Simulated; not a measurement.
# NbPO5 (P4/nmm): V_O (site 2), q = +1, part 2 of 2

How does the lattice of NbPO5 (P4/nmm) respond to V_O (site 2) at charge +1, and which states lie at the filling edge? The model is a cell of 56 host atoms with 1 O taken out.

Plane-wave PAW DFT, PBEsol; relaxation and single points of a defect supercell at fixed charge in a uniform background.

So far: The structure; Relaxing the atoms, PBEsol.

## 2. Relaxing the atoms, PBEsol (continued)

Level of this step: plane-wave PAW DFT, PBEsol; relaxation of all atoms of a defect supercell at fixed charge in a uniform background.

Relaxation path:

```
step  energy less that of the first step (eV)  largest force component (eV/Å)
   1                                   0.0000                          2.8261
   2                                  -0.7248                          1.8229
   3                                  -1.0526                          0.3705
   4                                  -1.1338                          1.1354
   5                                  -1.2704                          1.3442
   6                                  -1.0244                          4.2556
   7                                  -1.3834                          0.5298
   8                                  -1.4085                          0.4889
   9                                  -1.3990                          0.2599
  10                                  -1.4341                          0.1018
  11                                  -1.4468                          0.0812
  12                                  -1.4509                          0.0412
  13                                  -1.4520                          0.0438
  14                                  -1.4525                          0.0420
  15                                  -1.4529                          0.0224
  16                                  -1.4530                          0.0211
  17                                  -1.4531                          0.0177
```

Relaxation steps 6, 9 were tried and not accepted.

The atoms that moved most (Å, from the sites as typed, ahead of the random displacement):

```
atom      dx      dy      dz  length
 Nb3  -0.001   0.001  -0.384   0.384
 O37   0.000  -0.064  -0.077   0.101
 O44   0.034  -0.001  -0.093   0.099
 O46  -0.032  -0.002  -0.093   0.099
 O39   0.002   0.061  -0.074   0.095
 O19   0.026  -0.002   0.064   0.069
 O17  -0.028   0.004   0.063   0.069
 O13   0.003  -0.001   0.066   0.067
```

The largest force component ends at 0.0177 eV/Å, within the tolerance of 0.02 eV/Å. The energy fell by 1.45 eV, counted from the randomly displaced start.

The atoms nearest to the centre after the run:

```
atom  distance (Å)
 Nb3         2.153
Nb31         2.327
 O37         2.739
 O39         2.747
 O44         2.750
 O46         2.751
 O19         2.794
 O17         2.797
  O9         2.804
 O11         2.806
```

## 3. Levels and charges at this geometry

This run also reports how far each state near the gap is spread, and the spin density at the nuclei.

File qp1_M1.point/input.yaml:

```yaml
crystal:
  checkpoint: "../qp1_M1.relax.run"
  host: checkpoint
total_charge: 1
basis:
  ecutwfc: 420
  xc_grid: 2
hamiltonian:
  xc: pbesol
kpoints:
  mp_grid: { grid: [1, 1, 1], shift: [0.25, 0.25, 0.25] }
magnetization:
  spin_polarized: true
  initial_magnetization: 1
  spin_locking: { lock_magnetization: hard }
scf:
  occupations: { method: fixed }
  max_iter: 80
output:
  forces: true
  eigenvalues: true
  charged_corrections:
    epsilon: [4.22, 4.22, 4.06]
    static_epsilon: [14.19, 14.19, 7.81]
    defect_position: [0.25, 0.25, 0.599823]
  eigenstates: { localisation: true }
  populations: true
  efg: {}
  band_densities: [{ bands: [v1, v1] }, { bands: [c1, c1] }]
  write_density: true
  write_potential: true
  volumetric_format: npy
  elf: true
checkpoint:
  read: "../qp1_M1.relax.run"
  write: "../qp1_M1.point.run"
  compress: false
  write_wavefunctions: false
  write_every: 100000
```

Run with:

```
$ dft run input.yaml --threads 2 --pin off --max-ram 3768MiB --backend cpu --events-out ev --progress --plain --runs-dir out
```

Numbers of over 12 decimals in the logs are rounded to 6 here.

The log of the run:

```text
[...]
crystal.checkpoint: the structure is that of <dir>, a `relax` run, at its step 17: its result, under pbesol at a charge of 1 e; 55 atoms read, 0 with a starting moment; crystal.structure_sha256 for this input is
Nb: output.efg is read without spin–orbit coupling, which moves field gradients at and beside such atoms by some per cent and up to a factor of two; PAW files take it under magnetization.noncollinear and magnetization.spin_orbit
[...]
Crystal: 55 atoms, lattice volume = 677.447 Å³
Basis set: ecut = 420 eV, 13311 PW (Γ), exchange–correlation on 128×128×120 points (8 copies of the dense FFT grid, shifted against one another)
Bands: 244, of which v1, the nominal top of the filled ones, is band 189 counted from 1 (188 counted from 0)
Symmetry: 1 space group operations
[...]
k-points: 1
[...]
Stability of the state it starts from, as read at its close in the collinear treatment: not read negative (Ritz values of 1 − χ₀K, real part plus size of imaginary part, from 0.45 to 0.86, by its mixing steps under no symmetry); [...]
Starting moments: Σ|m| = 1 μB on 55 of 55 sites; this step starts from the density that it was given
[...]
SCF iter   1: F=—  HF=-63801.686146 eV  |F-HF|=—  |Δ(HF+E_count)|=         —  Δρ=3.31e-7 (↑3.31e-7 ↓2.22e-7)  dr2=1.46e-9  dr2_m=1.04e-10  M=1.000 μB ∫|m|=1.167 μB  β_m=0.30  ethr=1.22e-12  ⟨swp⟩=4.5  Hψ=1193  notcnv=0
[...]
SCF iter   2: F=-63801.686146 eV  HF=-63801.686146 eV  |F-HF|=0.00e0  |Δ(HF+E_count)|=  1.46e-10  Δρ=2.40e-7 (↑2.40e-7 ↓1.08e-7)  dr2=4.97e-10  dr2_m=8.03e-11  M=1.000 μB ∫|m|=1.167 μB  ethr=1.00e-12  ⟨swp⟩=7.0  Hψ=2148  notcnv=0
SCF 1 converged in 2 iterations: F = -63801.686146 eV  dr2 = 4.97e-10
[...]
SCF converged after 2 iterations
[...]
Magnetization: 1.0000 μB (189.0000 up, 188.0000 down)
Absolute magnetization: 1.1687 μB (∫|ρ↑−ρ↓|, with the PAW one-centre terms)
[...]
Per-site moments (μB) at R_I (Å): [(0.000932845, 0.729816), (0.000946082, 0.729760), (0.272543, 0.764690), [... 52 left out ...]
Free energy (F): -63801.686146 eV
[...]
Internal energy: -63801.686146 eV  (E = F + TS)
E sigma→0 (E₀):  -63801.686146 eV
Fermi energy:    8.074791 (↑ 8.074791, ↓ 5.432665) eV
[...]
--- Forces (eV/Å), atoms counted from 1 ---
  atom   1  Nb     0.00318398    -0.00030238     0.00123453
  atom   2  Nb     0.00025441     0.00029064     0.00026972
  atom   3  Nb     0.00284850    -0.00101359     0.00222680
  [... 5 atoms left out ...]
  atom   9  O      0.00238818    -0.00287386     0.00563590
  [... 1 atom left out ...]
  atom  11  O     -0.00282337     0.00245266     0.00144038
  [... 5 atoms left out ...]
  atom  17  O     -0.00928656    -0.00341915    -0.00262562
  [... 1 atom left out ...]
  atom  19  O      0.00209106     0.00306122    -0.00070461
  [... 11 atoms left out ...]
  atom  31  Nb     0.00012399     0.00045704     0.00138965
  [... 5 atoms left out ...]
  atom  37  O      0.00624970    -0.00472836    -0.00169961
  [... 1 atom left out ...]
  atom  39  O     -0.00383500     0.00292892    -0.00175605
  [... 4 atoms left out ...]
  atom  44  O     -0.00175274    -0.00283696     0.00460590
  [... 1 atom left out ...]
  atom  46  O      0.00076550     0.00321875     0.00193361
  [... 9 atoms left out ...]
  max |Σ_I F_I| component: 5.06e-6 eV/Å
--- PAW observables at the nuclei: V_zz in 10²¹ V/m², potentials from the cell's mean, atoms counted from 1 ---
  [... 4 lines on atoms farther from the defect left out ...]
  atom   3  Nb V_zz =   +21.635120   η = 0.4855   by run symmetry: allowed
            electrostatic potential = -6131.036803 V   contact ρ = 540044.243482 e/Å³   contact ρ_s (e/Å³): all electrons -1.390668, valence -1.047093
  [... 10 lines on atoms farther from the defect left out ...]
  atom   9  O  V_zz =    +9.149191   η = 0.3060   by run symmetry: allowed
[...]
atom  11  O  V_zz =    +9.179793   η = 0.2989   by run symmetry: allowed
[...]
atom  17  O  V_zz =    +9.269523   η = 0.1257   by run symmetry: allowed
[...]
atom  19  O  V_zz =    +9.274088   η = 0.1230   by run symmetry: allowed
[...]
atom  31  Nb V_zz =   +15.309676   η = 0.3542   by run symmetry: allowed
[...]
atom  37  O  V_zz =    +9.296690   η = 0.4159   by run symmetry: allowed
[...]
atom  39  O  V_zz =    +9.291373   η = 0.4146   by run symmetry: allowed
[...]
atom  44  O  V_zz =    +9.685597   η = 0.2459   by run symmetry: allowed
[...]
atom  46  O  V_zz =    +9.685895   η = 0.2438   by run symmetry: allowed
[...]
F Makov-Payne    = n/a  (the rows are of the electrons' constant alone; dft place-levels tells what screens the charge)
[...]
--- Band table (eV) ---
[...]
--- Löwdin populations: 55 sites ---
  site symbol       q [e]    m [muB]
     0     Nb     11.4296     0.0023
     1     Nb     11.4296     0.0024
     2     Nb     11.4901     0.6065
  [... 5 atoms left out ...]
     8      O      6.6631    -0.0114
  [... 1 atom left out ...]
    10      O      6.6637    -0.0113
  [... 5 atoms left out ...]
    16      O      6.6990     0.0275
  [... 1 atom left out ...]
    18      O      6.6995     0.0276
  [... 11 atoms left out ...]
    30     Nb     11.4442     0.2942
  [... 5 atoms left out ...]
    36      O      6.6548    -0.0057
  [... 1 atom left out ...]
    38      O      6.6543    -0.0058
  [... 4 atoms left out ...]
    43      O      6.6820     0.0254
  [... 1 atom left out ...]
    45      O      6.6817     0.0256
  [... 9 atoms left out ...]
  spilling = 0.010849 (of n_electrons = 377.000000)
--- Band densities, each state counted as filled ---
  window                                       electrons  max residual (eV)  cut levels
  bands: [v1, v1]                    1.000000 + 1.000000             5.0e-6           0
  bands: [c1, c1]                    1.000000 + 1.000000             1.4e-5           0
```

Elapsed: 41 s, on 2 threads of Arm Neoverse V2, shared host; peak memory 1.8 GiB.

From eigenstates.tsv, first k-point; energies on the run's zero. The participation number counts the atoms that a state is spread over, of 55; bands count from 0.

```
spin  band  energy (eV)  occupation  participation  largest share on  share
down   182        5.182        1.00           31.0               O41   0.07
down   183        5.254        1.00           21.5               O24   0.07
down   184        5.290        1.00           23.1               O41   0.09
down   185        5.338        1.00           28.4               O46   0.05
down   186        5.388        1.00           30.1               O45   0.05
down   187        5.433        1.00           24.3               O21   0.06
down   188        8.467        0.00            4.5               Nb3   0.40
down   189        8.774        0.00            4.7               Nb3   0.34
down   190        8.971        0.00            5.3              Nb31   0.40
down   191        9.019        0.00           13.5               Nb1   0.15
down   192        9.069        0.00            6.2              Nb32   0.36
  up   183        5.252        1.00           21.5               O24   0.07
  up   184        5.278        1.00           23.2               O41   0.09
  up   185        5.337        1.00           28.4               O46   0.05
  up   186        5.386        1.00           29.9               O45   0.05
  up   187        5.432        1.00           24.1               O21   0.07
  up   188        8.075        1.00            4.0               Nb3   0.44
  up   189        8.250        0.00            4.2               Nb3   0.43
  up   190        8.862        0.00            4.1              Nb31   0.47
  up   191        8.921        0.00            9.1               Nb3   0.24
  up   192        9.042        0.00            9.5              Nb32   0.25
  up   193        9.097        0.00           10.5              Nb30   0.21
```

Under PBEsol at one point at (¼, ¼, ¼), the highest filled state is spin up, spread over 4 of 55 atoms, and the lowest empty one, 0.18 eV above it, is spin up, spread over 4 of 55 atoms.

Valence electrons by atom (Löwdin), nearest atoms first, with the excess over far atoms of the same element, which can also hold differences between inequivalent host sites (the log counts sites from 0):

```
atom  distance from the centre (Å)  electrons  excess
 Nb3                          2.15     11.490   0.063
Nb31                          2.33     11.444   0.017
 O37                          2.74      6.655   0.027
 O39                          2.75      6.654   0.026
 O44                          2.75      6.682   0.054
 O46                          2.75      6.682   0.053
 O19                          2.79      6.700   0.071
 O17                          2.80      6.699   0.071
```

The largest moments in the atoms' spheres: Nb3 0.27, Nb31 0.13, O13 -0.03, O19 0.02, O17 0.02, O46 0.02 μB.

Isotropic hyperfine couplings from the contact spin densities (Fermi contact term with core polarisation, no dipolar part), the largest:

```
atom  isotope  distance from the centre (Å)  contact spin density (e/Å³)  A (MHz)
 Nb3     93Nb                          2.15                        -1.39   -226.1
Nb31     93Nb                          2.33                       -0.697   -113.3
  P8      31P                          4.33                        0.255     68.3
  P7      31P                          4.33                        0.254     68.3
 O13      17O                          4.01                       -0.172     15.5
 O19      17O                          2.79                        0.152    -13.6
 O17      17O                          2.80                        0.150    -13.5
  O9      17O                          2.80                      -0.0342      3.1
 O11      17O                          2.81                      -0.0340      3.0
 P36      31P                          3.45                      -0.0104     -2.8
```

Spin density in the ab plane at fractional z = 0.606, through the centre, with atoms of Nb and O within 0.45 Å of it.

Values in units of 1e-4 e/Å³, 13 rows by 16 columns, each cell a mean:
```
 0.0  0.1  0.8 -0.1  0.2  0.5  0.9  0.3  0.0  0.0  0.0  0.0  0.0  0.0  0.0  0.0
-0.1 -2.4 -0.2  1.3  2.3  0.5  0.4  0.5  0.0  0.0  0.0  0.0  0.0  0.0  0.0  0.0
-0.1  0.0  2.0  4.0  5.0  4.0  2.0  0.5  0.1  0.0  0.0  0.2 -0.6 -0.2  0.0  0.0
 0.2  1.6  5.9  5.4  4.7  4.1  1.1  0.1  0.0  0.0 -0.1 -0.7 -0.1  0.0  0.0  0.0
-0.5 -1.0  0.6  1.2  3.2  0.1 -1.9 -0.6  0.0  0.0  0.0 -0.1  0.0  0.0  0.0 -0.1
 0.8  9.7  3.7  0.3  0.1 -0.1 -1.7 -0.5  0.0  0.0  0.0  0.0  0.0  0.0  0.0  0.0
 0.3  0.6  0.2  0.1  0.3  0.3  0.1  0.0  0.0  0.0 -0.1  0.0  0.2  0.2  0.2  0.0
 0.8  1.9  0.9  1.5  1.5  0.5  0.1  0.1 -0.3 -2.3 -1.8  0.4  1.6  1.2  0.5  0.6
 0.0  0.7  3.1  5.1  2.4  0.6  0.6  0.4  0.1 -0.2  0.1  2.5  6.6  0.8  0.7  0.4
 0.1  1.3  3.7  3.1  2.1  3.9  2.5  0.7  0.1  0.3  3.6  5.1  4.8  5.4  1.3  0.1
 0.0  0.5  0.8  1.5  5.4  5.6  1.9  0.3  0.2  0.8  0.5  5.4  6.0  1.1  0.2  0.0
 0.0  0.1  0.2  1.3  2.5  1.4  1.5  0.9  2.1  9.0 -0.2  2.8  1.6 -0.8 -1.7  0.7
 0.0  0.0  0.0  0.2  0.2  0.0  0.8  1.0  0.5  1.5 -0.8  0.3  0.0 -0.2 -0.3 -0.1
```
Columns run along a (9.1 Å), rows up along b (9.1 Å). Atoms in or near the plane, at fractional coordinates: Nb at (0.25, 0.75), Nb at (0.75, 0.25), O at (0.75, 0.75), O at (0.10, 0.90), O at (0.60, 0.40), O at (0.41, 0.90), O at (0.90, 0.41), O at (0.09, 0.60), O at (0.60, 0.09), O at (0.40, 0.60), O at (0.90, 0.10).

ELF of down spins in the ab plane at fractional z = 0.606, through the centre, with atoms of Nb and O within 0.45 Å of it. It is the smooth field of the valence electrons, not physical close to the nuclei.

Values, 13 rows by 16 columns, each cell a mean:
```
0.57 0.77 0.80 0.40 0.15 0.71 0.79 0.70 0.27 0.17 0.15 0.04 0.02 0.07 0.15 0.17
0.72 0.78 0.73 0.30 0.21 0.60 0.76 0.81 0.41 0.03 0.09 0.36 0.42 0.18 0.02 0.16
0.29 0.44 0.32 0.64 0.65 0.42 0.43 0.45 0.13 0.05 0.52 0.76 0.72 0.67 0.16 0.03
0.22 0.33 0.31 0.66 0.59 0.48 0.24 0.23 0.04 0.07 0.58 0.74 0.66 0.72 0.20 0.03
0.73 0.79 0.65 0.32 0.31 0.51 0.78 0.78 0.31 0.02 0.17 0.51 0.57 0.29 0.03 0.18
0.66 0.76 0.81 0.36 0.21 0.77 0.76 0.75 0.30 0.09 0.05 0.03 0.04 0.05 0.10 0.18
0.25 0.43 0.40 0.12 0.07 0.40 0.51 0.32 0.34 0.62 0.59 0.19 0.12 0.56 0.68 0.46
0.33 0.05 0.02 0.01 0.01 0.02 0.05 0.20 0.72 0.74 0.80 0.36 0.21 0.77 0.73 0.78
0.24 0.02 0.01 0.00 0.00 0.01 0.01 0.16 0.65 0.77 0.51 0.43 0.48 0.42 0.71 0.70
0.03 0.00 0.00 0.00 0.00 0.00 0.00 0.02 0.10 0.17 0.31 0.65 0.52 0.53 0.14 0.12
0.24 0.02 0.01 0.00 0.00 0.00 0.01 0.07 0.45 0.63 0.40 0.53 0.60 0.38 0.60 0.63
0.41 0.05 0.02 0.01 0.00 0.01 0.02 0.17 0.72 0.75 0.78 0.37 0.17 0.71 0.74 0.80
0.23 0.32 0.33 0.10 0.03 0.20 0.30 0.21 0.44 0.73 0.75 0.34 0.12 0.62 0.75 0.58
```
Columns run along a (9.1 Å), rows up along b (9.1 Å). Atoms in or near the plane, at fractional coordinates: Nb at (0.25, 0.75), Nb at (0.75, 0.25), O at (0.75, 0.75), O at (0.10, 0.90), O at (0.60, 0.40), O at (0.41, 0.90), O at (0.90, 0.41), O at (0.09, 0.60), O at (0.60, 0.09), O at (0.40, 0.60), O at (0.90, 0.10).

Valence density in the ab plane at fractional z = 0.606, through the centre, with atoms of Nb and O within 0.45 Å of it. It is the smooth field of the valence electrons, not physical close to the nuclei.

Values in e/Å³, 13 rows by 16 columns, each cell a mean:
```
0.7 2.7 1.6 0.2 0.1 0.7 2.4 1.3 0.3 0.1 0.1 0.0 0.0 0.0 0.1 0.2
0.8 3.5 2.2 0.5 0.5 1.2 4.0 2.0 0.2 0.0 0.1 0.2 0.2 0.1 0.0 0.1
0.1 0.4 0.8 3.2 3.8 1.4 0.5 0.3 0.1 0.0 0.3 2.3 3.2 0.7 0.1 0.0
0.1 0.3 0.8 3.8 4.5 1.7 0.3 0.1 0.0 0.0 0.4 3.1 4.3 0.8 0.1 0.0
0.8 3.0 1.7 0.8 0.8 1.1 2.8 1.2 0.1 0.0 0.1 0.3 0.4 0.1 0.0 0.1
0.9 3.4 1.8 0.2 0.2 1.2 3.8 1.7 0.2 0.1 0.0 0.0 0.0 0.0 0.1 0.2
0.3 0.3 0.2 0.0 0.0 0.2 0.4 0.3 0.4 0.8 0.4 0.1 0.1 0.3 0.9 0.5
0.2 0.1 0.0 0.0 0.0 0.0 0.0 0.1 1.1 4.4 2.3 0.3 0.2 1.5 4.6 1.9
0.1 0.0 0.0 0.0 0.0 0.0 0.0 0.1 0.4 1.7 1.2 1.4 1.8 1.0 1.5 0.6
0.0 0.0 0.0 0.0 0.0 0.0 0.0 0.0 0.1 0.2 0.9 4.3 4.8 1.9 0.2 0.1
0.1 0.0 0.0 0.0 0.0 0.0 0.0 0.0 0.2 0.8 0.9 2.2 2.7 1.1 1.0 0.5
0.2 0.0 0.0 0.0 0.0 0.0 0.0 0.1 0.9 4.2 2.7 0.4 0.3 1.3 4.6 2.2
0.3 0.2 0.1 0.0 0.0 0.1 0.2 0.2 0.5 1.6 1.0 0.2 0.1 0.4 1.4 0.8
```
Columns run along a (9.1 Å), rows up along b (9.1 Å). Atoms in or near the plane, at fractional coordinates: Nb at (0.25, 0.75), Nb at (0.75, 0.25), O at (0.75, 0.75), O at (0.10, 0.90), O at (0.60, 0.40), O at (0.41, 0.90), O at (0.90, 0.41), O at (0.09, 0.60), O at (0.60, 0.09), O at (0.40, 0.60), O at (0.90, 0.10).

From the caveats of place-levels on the PBEsol run of this state at one point at (¼, ¼, ¼), each cut to its opening words:

- charge +1 (1 μB): how wide its charge is, is not read beside other atoms or cores, and a band state would take no correction
- charge +1 (1 μB): its alignment with the host at atomic sites is doubtful: the mean over the far sites moves by -0.1111 eV from their farther parts to their nearer, more than [...]
- charge +1 (1 μB): the far atoms show a dipole or second moment of the defect's charge, for which the correction takes or leaves out 0.154 eV: further moments aren't read, and [...]

## 4. What came out

| Property | Result |
| --- | --- |
| charge | +1 |
| total moment | 1.00 μB, locked in the input |
| energy gained in the first finished relaxation of this state as set up | 1.45 eV, from the randomly displaced start |
| largest displacement from the ideal sites | 0.38 Å |
| atoms nearest to the centre | Nb 2.15, Nb 2.33, O 2.74, O 2.75, O 2.75, O 2.75, O 2.79, O 2.80, O 2.80, O 2.81 Å |
| correction by place-levels, image charge and alignment (PBEsol) | 0.24 eV |
| highest filled state at the first k-point | spin up, spread over 4 of 55 atoms |
| lowest empty state at the first k-point | 0.18 eV above it, spin up, spread over 4 of 55 atoms |
| largest contact hyperfine coupling | -226 MHz (93Nb, Nb3) |

In words: At charge +1 the cell relaxes by 1.45 eV from its start (a figure that depends in part on that start) in its first finished relaxation; after the last one (PBEsol) atoms stand up to 0.38 Å from the ideal sites; at the first k-point the highest filled state is spread over 4 of 55 atoms and the lowest empty one lies 0.18 eV above it. place-levels (PBEsol) holds charge +1 at 1 μB, and puts (+2/+1) at 1.79 eV and (+1/0) at 3.38 eV (no change of the lowest state) above the valence top, with a gap of 3.28 eV. The energy fell by 1.453 eV from the randomly displaced start; against the sites as typed, Nb3 ends farthest off, by 0.38 Å. Keep in mind: one k-point off the zone centre stands for the whole zone; the images are only 8.1 Å apart; PBEsol makes the gap too small and tends to spread out bound carriers.

[Logs are printed without paths, hosts, clocks, repeated set-up lines and the standing remarks that a program may print on its own settings, such as how far it seeks lower states.]

[Hosts, paths, dates, database ids (printed as entryN), source tags and the programs' standing remarks are cut or masked in the printed files.]

[A defect's name tells the site on which it was built; relaxed atoms can leave that site.]

[For some hosts the program warned that the k-mesh of the response run may be too coarse for force constants and the static dielectric constant; such warnings are not shown here.]
